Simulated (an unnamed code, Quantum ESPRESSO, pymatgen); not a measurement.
# RbAlF4: a ladder of relaxations against experiment, part 2 of 2

The experiment: a structure determination of RbAlF4 (doi:10.1088/0022-3719/15/2/004, 1982; from the Crystallography Open Database) gives coordinates of symmetry P4/mbm and, in the standard setting, a = 5.1227 Å, c = 6.2815 Å; the temperature isn't stated. Of 1 other database entry left by a screen for date, conditions and known doubts (one for each paper, copies merged, outliers from papers on other subjects dropped), 1 agrees within 0.3 % on the edges; its volume differs by +0.1 %. The database also has entries of this formula in Pmmn, P4/mmm and I-4c2, which weren't examined. The runs start from another database entry of the same phase, not among these (a = 5.1375 Å, c = 6.2912 Å). The calculations give a static lattice, without the thermal and zero-point expansion that the measured cell holds, so a cell somewhat smaller than measured can be the better one. How near does each level of theory come, and at what cost?

Plane-wave DFT relaxations.

So far, conv a (Å): step 2 (PBEsol, the base run) 5.13; step 3 (LDA) 5.01; step 4 (PBEsol (QE, GBRV)) 5.12.

**5. PBEsol (QE, PseudoDojo)**

Level of this step: DFT, PBEsol, plane waves, PseudoDojo 0.4.1 norm-conserving potentials, scalar-relativistic, no spin, cell and ions relaxed at zero pressure, no thermal or zero-point expansion (Quantum ESPRESSO).

PBEsol is run once more in Quantum ESPRESSO, as an independent check.

Contents of pw.in:

```
&control
  calculation = 'vc-relax'
  pseudo_dir = './'
  outdir = './tmp'
  disk_io = 'none'
  tstress = .true.
  tprnfor = .true.
  forc_conv_thr = 3.89e-04
  etot_conv_thr = 1.0e-4
  nstep = 60
/
&system
  ibrav = 0
  nat = 12
  ntyp = 3
  ecutwfc = 84
  ecutrho = 336
  occupations = 'smearing'
  smearing = 'fd'
  degauss = 0.00367
/
&electrons
  conv_thr = 6.0e-08
  mixing_beta = 0.4
  electron_maxstep = 120
/
&ions
/
&cell
  press_conv_thr = 0.15
/
ATOMIC_SPECIES
  Rb 85.468 Rb.upf
  Al 26.982 Al.upf
  F 18.998 F.upf
CELL_PARAMETERS angstrom
  5.13750000 0.00000000 0.00000000
  0.00000000 5.13750000 0.00000000
  0.00000000 0.00000000 6.29120000
ATOMIC_POSITIONS crystal
  Rb 0.00000000 0.50000000 0.50000000
  Rb 0.50000000 0.00000000 0.50000000
  Al 0.00000000 0.00000000 0.00000000
  Al 0.50000000 0.50000000 0.00000000
  F 0.28010000 0.21990000 0.00000000
  F 0.78010000 0.28010000 0.00000000
  F 0.71990000 0.78010000 0.00000000
  F 0.21990000 0.71990000 0.00000000
  F 0.00000000 0.00000000 0.27710000
  F 0.50000000 0.50000000 0.72290000
  F 0.00000000 0.00000000 0.72290000
  F 0.50000000 0.50000000 0.27710000
K_POINTS automatic
  5 5 4 0 0 0
```

On the command line:

```console
$ OMP_NUM_THREADS=1 mpirun -n 4 pw.x -nk 4 -in pw.in > pw.x.log
```

Numbers of over 12 decimals in the logs are rounded to 6 here.

Log:

```text
[banner, memory and clock lines left out]
Program PWSCF v.7.5 starts

          URL

     Message from routine setup:
     using ibrav=0 with symmetry is DISCOURAGED, use correct ibrav instead

     G-vector sticks info

     bravais-lattice index     =            0
     lattice parameter (alat)  =       9.7085  a.u.
     unit-cell volume          =    1120.5565 (a.u.)^3
     number of atoms/cell      =           12
[...]
Total force =     0.000162     Total SCF correction =     0.000012

     Computing stress (Cartesian axis) and pressure

          total   stress  (Ry/bohr**3)                   (kbar)     P=       -0.10
[...]
0.00000000  -0.00000044   0.00000000            0.00       -0.06        0.00
   0.00000000   0.00000000  -0.00000112            0.00        0.00       -0.17

     Message from routine punch:
     Nothing written, as per user request (disk_io='none')

     [... timings left out ...]
[key lines of the parts left out:]
!    total energy              =    -512.01087853 Ry
the Fermi energy is     5.8789 ev
convergence has been achieved in  11 iterations
```

Conventional cell: a = 5.1195 Å (-0.06 %), c = 6.2915 Å (+0.16 %); volume 13.741 Å³ an atom.

PBEsol (QE, PseudoDojo): volume error 0.0 %, against +0.4 % for PBEsol; the edges move by 0.19 % at most.

**6. PBEsol-D3(BJ)**

Semilocal functionals miss long-range dispersion, so an attractive term is added, which should shrink the cell.

Contents of input.yaml:

```yaml
crystal:
  lattice:
    - [5.1375, 0.0, 0.0]
    - [0.0, 5.1375, 0.0]
    - [0.0, 0.0, 6.2912]
  atoms:
    - { symbol: Rb, position: [0.0, 0.5, 0.5] }
    - { symbol: Rb, position: [0.5, 0.0, 0.5] }
    - { symbol: Al, position: [0.0, 0.0, 0.0] }
    - { symbol: Al, position: [0.5, 0.5, 0.0] }
    - { symbol: F, position: [0.2801, 0.2199, 0.0] }
    - { symbol: F, position: [0.7801, 0.2801, 0.0] }
    - { symbol: F, position: [0.7199, 0.7801, 0.0] }
    - { symbol: F, position: [0.2199, 0.7199, 0.0] }
    - { symbol: F, position: [0.0, 0.0, 0.2771] }
    - { symbol: F, position: [0.5, 0.5, 0.7229] }
    - { symbol: F, position: [0.0, 0.0, 0.7229] }
    - { symbol: F, position: [0.5, 0.5, 0.2771] }
kpoints:
  mp_grid: { grid: [5, 5, 4] }
scf:
  occupations: { method: fermi_dirac, width: 0.05 }
hamiltonian:
  xc: pbesol
  pseudopotentials: { kind: paw }
  dispersion: d3bj
relax:
  f_tol: 0.01
  max_steps: 60
  cell: { stress_tol: 0.02 }
output:
  forces: true
  stress: true
```

On the command line:

```console
$ dft run input.yaml --threads 4 --pin off --max-ram 8192MiB --backend cpu --events-out ev --progress --plain --runs-dir out
```

Log:

```text
[...]
Crystal: 12 atoms, lattice volume = 166.049 Å³
Basis set: ecut = 420 eV, 3237 PW (Γ), exchange–correlation on 72×72×90 points (8 copies of the dense FFT grid, shifted against one another)
Bands: 52, of which v1, the nominal top of the filled ones, is band 40 counted from 1 (39 counted from 0)
Symmetry: 16 space group operations
[...]
k-points: 18 of 100
[...]
- { symbol: F, position: [0.801365, 0.301365, -1.83825393775094e-19] }
    - { symbol: F, position: [0.698635, 0.801365, -1.83825393775094e-19] }
    - { symbol: F, position: [0.198635, 0.698635, -1.83825393775094e-19] }
    - { symbol: F, position: [-2.391751751144016e-19, 0, 0.283672] }
    - { symbol: F, position: [0.5, 0.5, 0.716328] }
    - { symbol: F, position: [-2.391751751144016e-19, 0, 0.716328] }
    - { symbol: F, position: [0.5, 0.5, 0.283672] }
[key lines of the parts left out:]
SCF converged after 6 iterations
Free energy (F): -13906.056270 eV
Fermi energy:    5.958192 eV
P = ⅓ Tr σ = -0.0014 GPa (-0.014 kbar)
```

Wall time 25 s (4 threads); peak memory 0.56 GiB.

Conventional cell: a = 5.0808 Å (-0.82 %), c = 6.2256 Å (-0.89 %); volume 13.393 Å³ an atom.

PBEsol-D3(BJ): volume error -2.5 %, against +0.4 % for PBEsol; the edges move by 1.04 % at most.

**7. r2SCAN+rVV10**

r2SCAN+rVV10 changes the functional and adds a dispersion term at once. The cutoff is 500 eV.

Edit input.yaml of step 6 so:

```diff
@@ -23,5 +23,5 @@
 hamiltonian:
-  xc: pbesol
+  xc: r2scan
   pseudopotentials: { kind: paw }
-  dispersion: d3bj
+  dispersion: rvv10
 relax:
```

Log:

```text
[...]
Crystal: 12 atoms, lattice volume = 166.049 Å³
Basis set: ecut = 500 eV, 4227 PW (Γ), exchange–correlation on 180×180×216 points (64 copies of the dense FFT grid, shifted against one another)
Bands: 52, of which v1, the nominal top of the filled ones, is band 40 counted from 1 (39 counted from 0)
Symmetry: 16 space group operations
[...]
k-points: 18 of 100
[...]
- { symbol: F, position: [0.300064, 0.199936, 0.0] }
    - { symbol: F, position: [0.800064, 0.300064, 0.0] }
    - { symbol: F, position: [0.699936, 0.800064, 0.0] }
    - { symbol: F, position: [0.199936, 0.699936, 0.0] }
    - { symbol: F, position: [-3.3743924062555745e-19, 0, 0.282263] }
    - { symbol: F, position: [0.5, 0.5, 0.717737] }
    - { symbol: F, position: [-3.3743924062555745e-19, 0, 0.717737] }
    - { symbol: F, position: [0.5, 0.5, 0.282263] }
[key lines of the parts left out:]
SCF converged after 5 iterations
Free energy (F): -14129.001925 eV
Fermi energy:    5.928938 eV
P = ⅓ Tr σ = 0.0001 GPa (0.001 kbar)
```

Elapsed: 61 s, on 4 threads; peak memory 1.1 GiB; 3.9 min of CPU time.

The PAW files were generated with PBE; the program regenerates their frozen core for this functional.

Conventional cell: a = 5.0792 Å (-0.85 %), c = 6.2357 Å (-0.73 %); volume 13.406 Å³ an atom.

r2SCAN+rVV10: volume error -2.4 %, against +0.4 % for PBEsol; the edges move by 0.98 % at most.

**8. Side by side**

```
                    run  Δa (%)  Δc (%)     c/a  ΔV (%)  largest atom shift from the start (Å)  wall time
                 PBEsol   +0.13   +0.16  1.2265    +0.4                                  0.104       19 s
                    LDA   -2.11   -2.18  1.2253    -6.3                                  0.170       27 s
      PBEsol (QE, GBRV)   -0.04   +0.09  1.2277     0.0                                  0.113          –
PBEsol (QE, PseudoDojo)   -0.06   +0.16  1.2289     0.0                                  0.099          –
          PBEsol-D3(BJ)   -0.82   -0.89  1.2253    -2.5                                  0.153       25 s
           r2SCAN+rVV10   -0.85   -0.73  1.2277    -2.4                                  0.143       61 s
```

The measured c/a is 1.2262. Shifts are changes of fractional coordinates times the final cell. The unnamed code times are on 4 threads of Arm Neoverse V1, shared host.

**9. Outcome**

| Quantity | Value |
| --- | --- |
| measured volume | 13.737 Å³ an atom |
| range over the levels shown, base settings | -6.3 to +0.4 % |
| a, PBEsol | 5.1293 Å (measured 5.1227 Å) |
| c, PBEsol | 6.2913 Å (measured 6.2815 Å) |

In words: Among the levels shown here at base settings, second runs of a level in another program or with other potentials apart, nearest the measured volume is PBEsol (+0.4 %) and furthest LDA (-6.3 %). Thermal and zero-point motion add to the measured volume, from a few tenths of a percent in stiff or open networks to a few percent in soft salts, soft metals and crystals of the lightest elements, and a static lattice lacks it, so the fair target lies somewhat below the measured value, by an amount that wasn't calculated. The order among levels that lie close together is therefore not settled, and convergence was looked at for the base level at most. PBEsol adds 6.7 points of volume to LDA, and the two bracket it. Dispersion changes the volume by -2.9 points in PBEsol-D3(BJ). PBEsol (QE, GBRV) lands -0.4 points from the PBEsol run in the unnamed code; its own cutoff and mesh weren't tested. PBEsol (QE, PseudoDojo) lands -0.4 points from the PBEsol run in the unnamed code; its own cutoff and mesh weren't tested. No denser mesh or higher cutoff was run at the base level, so convergence in that isn't shown. Entries of lower symmetry may be the phase that is stable on cooling, which a static calculation would prefer. Among the unnamed-code levels shown, wall times run from 19 s (PBEsol) to 61 s (r2SCAN+rVV10); they depend on the number of relaxation steps and on a shared host as well as on the functional. The series held 1 more run that this account leaves out. A further level at base settings is among them, so «nearest», «furthest» and the ranges hold for the levels shown alone.

[Logs are printed without paths, hosts, clocks, repeated set-up lines and the standing remarks that a program may print on its own settings, such as how far it seeks lower states.]

[Hosts, paths, dates, database ids (printed as entryN), source tags and the programs' standing remarks are cut or masked in the printed files.]

[Quantum ESPRESSO's closing line is left out.]
